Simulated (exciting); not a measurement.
Consider TlF, space group I4/mmm.

```xyz
2
Lattice="-1.9020 1.9020 3.0600 1.9020 -1.9020 3.0600 1.9020 1.9020 -3.0600" Properties=species:S:1:pos:R:3 pbc="T T T"
Tl    0.0000    0.0000    0.0000
F     0.0000    0.0000    3.0600
```

Absorber: atom 2, with 4 Tl at 2.69 Å and 2 Tl at 3.06 Å (distorted octahedral, site symmetry 4/mmm). Method: exciting, all-electron LAPW+lo, LDA, exchange and screened direct term (singlet BSE), 4×4×5 shifted k points, 18 conduction bands, |G+q| up to 3 bohr⁻¹, full RPA screening with nempty = 39, Lorentzian half width 0.45 eV.

Question: Predict the F K near-edge structure at this level.

Bound core exciton? Undecided on this mesh: the first bright state (over 5 % of the brightest) lies at 0.04 eV from the Kohn–Sham onset and at -0.14 eV from the lowest bare transition of its own mesh; weaker or dark states reach down to -0.45 eV. Maxima (height): 0.5 eV (1.00), 8.8 eV (0.19), 10.9 eV (0.37), 12.6 eV (0.45) and 14.2 eV (0.47).

Energy from the Kohn–Sham onset, core level to the lowest empty state found on the meshes used; Im ε in relative units:

```
E (eV)  Im ε
  -4.0  0.02
  -3.5  0.03
  -3.0  0.03
  -2.5  0.04
  -2.0  0.06
  -1.5  0.09
  -1.0  0.16
  -0.5  0.33
   0.0  0.77
   0.5  1.00
   1.0  0.86
   1.5  0.68
   2.0  0.55
   2.5  0.49
   3.0  0.42
   3.5  0.39
   4.0  0.34
   4.5  0.25
   5.0  0.20
   5.5  0.14
   6.0  0.10
   6.5  0.08
   7.0  0.07
   7.5  0.07
   8.0  0.09
   8.5  0.16
   9.0  0.19
   9.5  0.17
  10.0  0.23
  10.5  0.33
  11.0  0.37
  11.5  0.35
  12.0  0.38
  12.5  0.44
  13.0  0.43
  13.5  0.44
  14.0  0.47
  14.5  0.46
  15.0  0.41
  15.5  0.32
  16.0  0.24
  16.5  0.19
  17.0  0.17
  17.5  0.18
  18.0  0.20
  18.5  0.19
  19.0  0.20
  19.5  0.24
  20.0  0.29
```

Binding energies aren't converged on 80 k points, and fine structure above the first lines is partly noise of the mesh. Exchange and the short-range direct term aren't converged in the kernel cutoff. The zero comes from the unshifted 4×4×5 ground-state mesh; it is exact only where the band minimum lies on that mesh. The Kohn–Sham onset, 650 eV, is no photon energy: the scale needs a rigid shift. Bands and screening come from semilocal DFT, whose small gap overscreens. Vibrations and energy-dependent lifetimes are left out. The structure is a published determination, not relaxed.

Measured cost of this study's runs, whether or not they are used above (exciting, LDA, LAPW, TlF, 2 atoms, k-mesh 4×4×5), all on 2 MPI ranks of Arm Neoverse V2, shared host:

| run | empty bands | runs | wall time |
| --- | --- | --- | --- |
| SCF | – | 2 | 20 to 21 s each |
| core-level BSE | 18 | 1 | 14 min |

Each time is that of one step. Some steps read the files of earlier runs, which need not all be listed here.

[Banner, clock and machine lines of the logs are left out without a mark of their own.]

[Logs are printed without paths, hosts, clocks, repeated set-up lines and the standing remarks that a program may print on its own settings, such as how far it seeks lower states.]

[Hosts, paths, dates, database ids (printed as entryN), source tags and the programs' standing remarks are cut or masked in the printed files.]
